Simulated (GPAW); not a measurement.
# Energy-loss spectra of SnTe at finite momentum

Aim: the loss function of SnTe against energy and momentum transfer, as electron energy-loss or inelastic X-ray scattering sees it. The cell comes from an older database entry, whose edges can differ from later determinations, mostly by under a per cent.

Main program and level: GPAW 26.7.0; DFT, LDA, plane-wave PAW (GPAW data sets), scalar-relativistic, RPA, finite momentum transfer.

The database entry behind the starting cell differs from later determinations by our own check (about 0.3 % short), so it need not match the best structure at ambient conditions.

**1. The structure**

The structure is cubic, space group Fm-3m (No. 225). The conventional cell has a = 6.302 Å, b = 6.302 Å, c = 6.302 Å, α = 90.00°, β = 90.00°, γ = 90.00°. Nearest to Te lie 6 Sn at 3.15 Å. Nearest to Sn lie 6 Te at 3.15 Å. Farther neighbours and most contacts between anions are not listed.

**2. Ground state**

First the ground state: is it a metal or has it a gap?

This step: DFT, LDA, plane-wave PAW (GPAW data sets), scalar-relativistic, ground state (GPAW 26.7.0).

gs.py reads:

```python
from ase import Atoms
from ase.dft.bandgap import bandgap
from gpaw import GPAW, PW, FermiDirac

atoms = Atoms(['Te', 'Sn'],
              cell=[[0.000000000000, 3.150850000000, 3.150850000000],
                    [3.150850000000, 0.000000000000, 3.150850000000],
                    [3.150850000000, 3.150850000000, 0.000000000000]],
              scaled_positions=[[0.500000000000, 0.500000000000, 0.500000000000],
                                [0.000000000000, 0.000000000000, 0.000000000000]],
              pbc=[True, True, True])
atoms.calc = GPAW(mode=PW(500), xc='LDA', kpts={'size': (6, 6, 6), 'gamma': True},
                  occupations=FermiDirac(0.05), maxiter=150, txt='gs.txt')
print('energy (eV)', atoms.get_potential_energy())
print('Fermi level (eV)', atoms.calc.get_fermi_level())
print('valence electrons', atoms.calc.get_number_of_electrons())
print('gap (eV)', bandgap(atoms.calc, output=None)[0])
print('direct gap (eV)', bandgap(atoms.calc, direct=True, output=None)[0])
atoms.calc.write('gs.gpw')
```

Run with:

```
> OMP_NUM_THREADS=1 python gs.py
```

Numbers of over 12 decimals in the logs are rounded to 6 here.

The log of the run:

```text
__  _  _
 | _ |_)|_||  |
 |__||  | ||/\| - 26.7.0

Versions:
  Python: 3.12.14
  ASE:    3.29.0
  Numpy:  2.5.5
  Scipy:  1.18.1
  Libxc:  7.0.0

Input parameters:
  mode=PW(ecut=500.0),
  kpts=MonkhorstPack(size=(6, 6, 6), gamma=True),
  maxiter=150,
  occupations=Occupations(name='fermi-dirac', width=0.05, fixmagmom=False),
  xc=XC(name='LDA')

Diagonalizing LCAO Hamiltonian
Converting LCAO to pw mode

[...]
|          2 |       -15.624 |     2.000 |
|          3 |       -15.624 |     2.000 |
[...]
|         11 |         9.404 |     0.000 |
|         12 |         9.404 |     0.000 |

Gap: 0.113 eV
Transition (v -> c):
  (s=0, k=15, n=9, [0.50, 0.50, 0.50]) -> (s=0, k=15, n=10, [0.50, 0.50, 0.50])
No difference between direct/indirect transitions

--- standard output ---
energy (eV) -9.118499
Fermi level (eV) 6.120882
valence electrons 20.0
gap (eV) 0.113380
direct gap (eV) 0.113380
[key lines of the parts left out:]
Converged in 7 steps
Free energy:      -9.119549
dipole moment: (-21.528148, -21.528148, -21.528148)  # |e|*Ang
```

Run time: 6.4 s. Hardware: 1 thread of Arm Neoverse V1, shared host; peak memory 0.14 GiB.

Numbers from this step:

* energy: -9.118 eV
* Fermi energy: 6.121 eV
* electrons: 20

The gap, 0.11 eV, is so small that the occupations stay smeared.

**3. Bands for the response**

At the fixed density, many empty bands are solved on the mesh of the response, since the spectrum sums over them.

This step: DFT, LDA, plane-wave PAW (GPAW data sets), scalar-relativistic, bands at fixed density (GPAW 26.7.0).

nscf.py reads:

```python
from ase.dft.bandgap import bandgap
from gpaw import GPAW, FermiDirac

calc = GPAW('gs.gpw').fixed_density(kpts={'size': (18, 18, 18), 'gamma': True}, nbands=47, convergence={'bands': 41},
                                    occupations=FermiDirac(0.05), txt='nscf.txt')
print('gap (eV)', bandgap(calc, output=None)[0])
print('direct gap (eV)', bandgap(calc, direct=True, output=None)[0])
print('top band over the Fermi level (eV)', min(calc.get_eigenvalues(kpt=k)[40] for k in range(len(calc.get_ibz_k_points()))) - calc.get_fermi_level())
calc.write('full.gpw', mode='all')
```

Run with:

```
> OMP_NUM_THREADS=1 python nscf.py
```

The log of the run:

```text
Diagonalizing LCAO Hamiltonian
Converting LCAO to pw mode
convergence criteria:
- Maximum integral of absolute [eigenst]ate change: 4e-08 eV^2 / valence electron
maximum number of iterations: 150

SCF iterations
|iter     |      energy | eigst |  dens |
|iter:   1||             | +3.70 |       |
|iter:   2||             | +2.30 |       |
|iter:   3||             | +1.40 |       |
[...]
|iter:  13||             | -6.62 |       |
|iter:  14||             | -7.22 |       |
|iter:  15||             | -7.72c|       |
SCF steps: 15
  __  _  _
 | _ |_)|_||  |
 |__||  | ||/\| - 26.7.0

Versions:
  Python: 3.12.14
  ASE:    3.29.0
  Numpy:  2.5.5
  Scipy:  1.18.1
  Libxc:  7.0.0

Input parameters:
  mode=PW(ecut=500.0),
  convergence={'bands': 41},
  gpts=array([24, 24, 24]),
  kpts=MonkhorstPack(size=(18, 18, 18), gamma=True),
  maxiter=150,
  nbands=47,
  occupations=Occupations(name='fermi-dirac', width=0.05, fixmagmom=False),
  parallel={},
  xc=XC(name='LDA')

--- standard output ---
gap (eV) 0.113380
direct gap (eV) 0.113380
top band over the Fermi level (eV) 27.518992
```

Wall time 6.6 min (1 thread); peak memory 0.45 GiB.

**4. Loss at finite momentum**

At finite momentum transfer the loss function −Im 1/ε shows plasmons and single-particle transitions.

This step: DFT, LDA, plane-wave PAW (GPAW data sets), scalar-relativistic, RPA, finite momentum transfer (GPAW 26.7.0).

eels.py reads:

```python
import numpy as np
from gpaw.response.df import DielectricFunction

df = DielectricFunction('full.gpw', frequencies={'type': 'nonlinear', 'domega0': 0.03, 'omega2': 8},
                        ecut=50,
                        eta=0.1,
                        nbands=41,
                        txt='df.txt')
for i, q_c in enumerate([[0.0000000000, 0.0555555556, 0.0000000000], [0.0000000000, 0.1111111111, 0.0000000000], [0.0000000000, 0.2222222222, 0.0000000000], [0.0000000000, 0.3333333333, 0.0000000000], [0.0000000000, 0.5000000000, 0.0000000000]]):
    df.get_eels_spectrum(xc='RPA', q_c=np.array(q_c), filename=f'eels_{i}.csv')
```

Run with:

```
> OMP_NUM_THREADS=1 python eels.py
```

The log of the run:

```text
Using integrator: PointIntegrator
NonLinearFrequencyDescriptor(from 0.000 to 53.065 eV, 473 points)
Nonperiodic BCs:  [False False False]
Using integrator: PointIntegrator
NonLinearFrequencyDescriptor(from 0.000 to 53.065 eV, 473 points)
Nonperiodic BCs:  [False False False]
Using integrator: PointIntegrator

Calculating chi0 body with:
    Ground state adapter containing:
    Number of spins: 1
    Number of kpoints: 5832
    Number of irreducible kpoints: 195
    Number of completely occupied states: 9
    Number of partially occupied states: 13

    Linear response parametrization:
    q_c: [0.0, 0.0555555556, 0.0]
    Number of frequency points: 473
    Planewave cutoff: 50.0
    Number of bands: 41
    Number of planewaves: 59
    Broadening (eta): 0.1

Integrating chi0 body.

Symmetries of q_c:
    Direct symmetries (Uq -> q): 6
    Indirect symmetries (TUq -> q): 0
In total 6 allowed symmetries.

1140 groups of equivalent kpoints. 80.452675% reduction.

Integral kind: spectral function
```

Wall time 10 min (1 thread); peak memory 0.33 GiB.

Read-outs, printed or worked out from the files:

| Item | Value |
| --- | --- |
| centre of weight of the strongest loss peak in the window | 14.70 eV |

The momentum lies along (0.58, -0.58, 0.58); shown as far as the bands summed reach, 27 eV. The loss function −Im 1/ε(q,E) by energy loss; read off at these points:

| energy loss (eV) | q = 0.10 Å⁻¹ | q = 0.19 Å⁻¹ | q = 0.38 Å⁻¹ | q = 0.58 Å⁻¹ | q = 0.86 Å⁻¹ |
| --- | --- | --- | --- | --- | --- |
| 0.0 | 0 | 0 | 0 | 0 | 0 |
| 1.0 | 0.00817 | 0.00566 | 0.00526 | 0.00365 | 0.00200 |
| 2.0 | 0.0192 | 0.0155 | 0.0155 | 0.0132 | 0.0119 |
| 3.0 | 0.0328 | 0.0252 | 0.0256 | 0.0292 | 0.0290 |
| 4.0 | 0.0623 | 0.0463 | 0.0330 | 0.0506 | 0.0536 |
| 5.0 | 0.210 | 0.135 | 0.0662 | 0.0564 | 0.0900 |
| 6.0 | 0.252 | 0.292 | 0.152 | 0.0877 | 0.121 |
| 7.0 | 0.218 | 0.285 | 0.349 | 0.224 | 0.161 |
| 8.0 | 0.250 | 0.265 | 0.456 | 0.556 | 0.259 |
| 9.0 | 0.343 | 0.351 | 0.370 | 0.529 | 0.544 |
| 10.0 | 0.474 | 0.490 | 0.457 | 0.506 | 0.556 |
| 11.0 | 0.688 | 0.665 | 0.645 | 0.522 | 0.467 |
| 12.0 | 1.01 | 0.962 | 0.782 | 0.678 | 0.492 |
| 13.0 | 1.51 | 1.45 | 1.15 | 0.876 | 0.583 |
| 14.0 | 2.68 | 2.51 | 1.81 | 1.34 | 0.707 |
| 14.6 | 3.33 | 3.18 | 2.33 | 1.64 | 0.807 |
| 15.0 | 3.14 | 3.21 | 2.70 | 1.84 | 0.985 |
| 15.2 | 2.86 | 2.91 | 2.84 | 1.95 | 1.03 |
| 15.3 | 2.71 | 2.81 | 2.82 | 2.02 | 1.04 |
| 16.0 | 1.86 | 1.97 | 2.21 | 2.00 | 1.18 |
| 17.0 | 1.53 | 1.62 | 1.78 | 1.92 | 1.33 |
| 18.0 | 1.29 | 1.35 | 1.39 | 1.61 | 1.41 |
| 19.0 | 0.910 | 0.940 | 1.04 | 1.24 | 1.44 |
| 20.0 | 0.590 | 0.613 | 0.751 | 1.05 | 1.41 |
| 21.0 | 0.417 | 0.456 | 0.615 | 0.873 | 1.53 |
| 22.0 | 0.412 | 0.437 | 0.563 | 0.706 | 1.13 |
| 23.0 | 0.615 | 0.642 | 0.672 | 0.720 | 0.916 |
| 24.0 | 0.488 | 0.496 | 0.506 | 0.527 | 0.654 |
| 25.0 | 0.520 | 0.512 | 0.508 | 0.511 | 0.591 |
| 26.0 | 0.489 | 0.469 | 0.454 | 0.448 | 0.502 |
| 27.0 | 0.456 | 0.439 | 0.410 | 0.402 | 0.431 |

The loss function −Im 1/ε(q,E) (q = 0.10 Å⁻¹) has its highest peak at 14.6 eV.

**5. Summary of results**

```
centre of weight of the strongest loss peak in the window (loss at finite momentum, q = 0.10 per Å) : 14.7 eV
```

At q = 0.10 Å⁻¹ the loss function has distinct maxima near 14.6 eV and 22.9 eV. Loss at finite momentum: the centre of weight of the main loss peak, taken over the points above half height, moves from 14.7 eV at q = 0.10 Å⁻¹ to 15.4 eV at 0.38 Å⁻¹. Heights and fine structure depend on the k-mesh and the broadening typed. Spin-orbit coupling is left out although heavy atoms are present. The window ends at 27 eV, and stronger loss can lie above it. 

[Machine, clock and banner lines and Python warnings are left out of the logs.]

[Logs are printed without paths, hosts, clocks, repeated set-up lines and the standing remarks that a program may print on its own settings, such as how far it seeks lower states.]

[Hosts, paths, dates, database ids (printed as entryN), source tags and the programs' standing remarks are cut or masked in the printed files.]
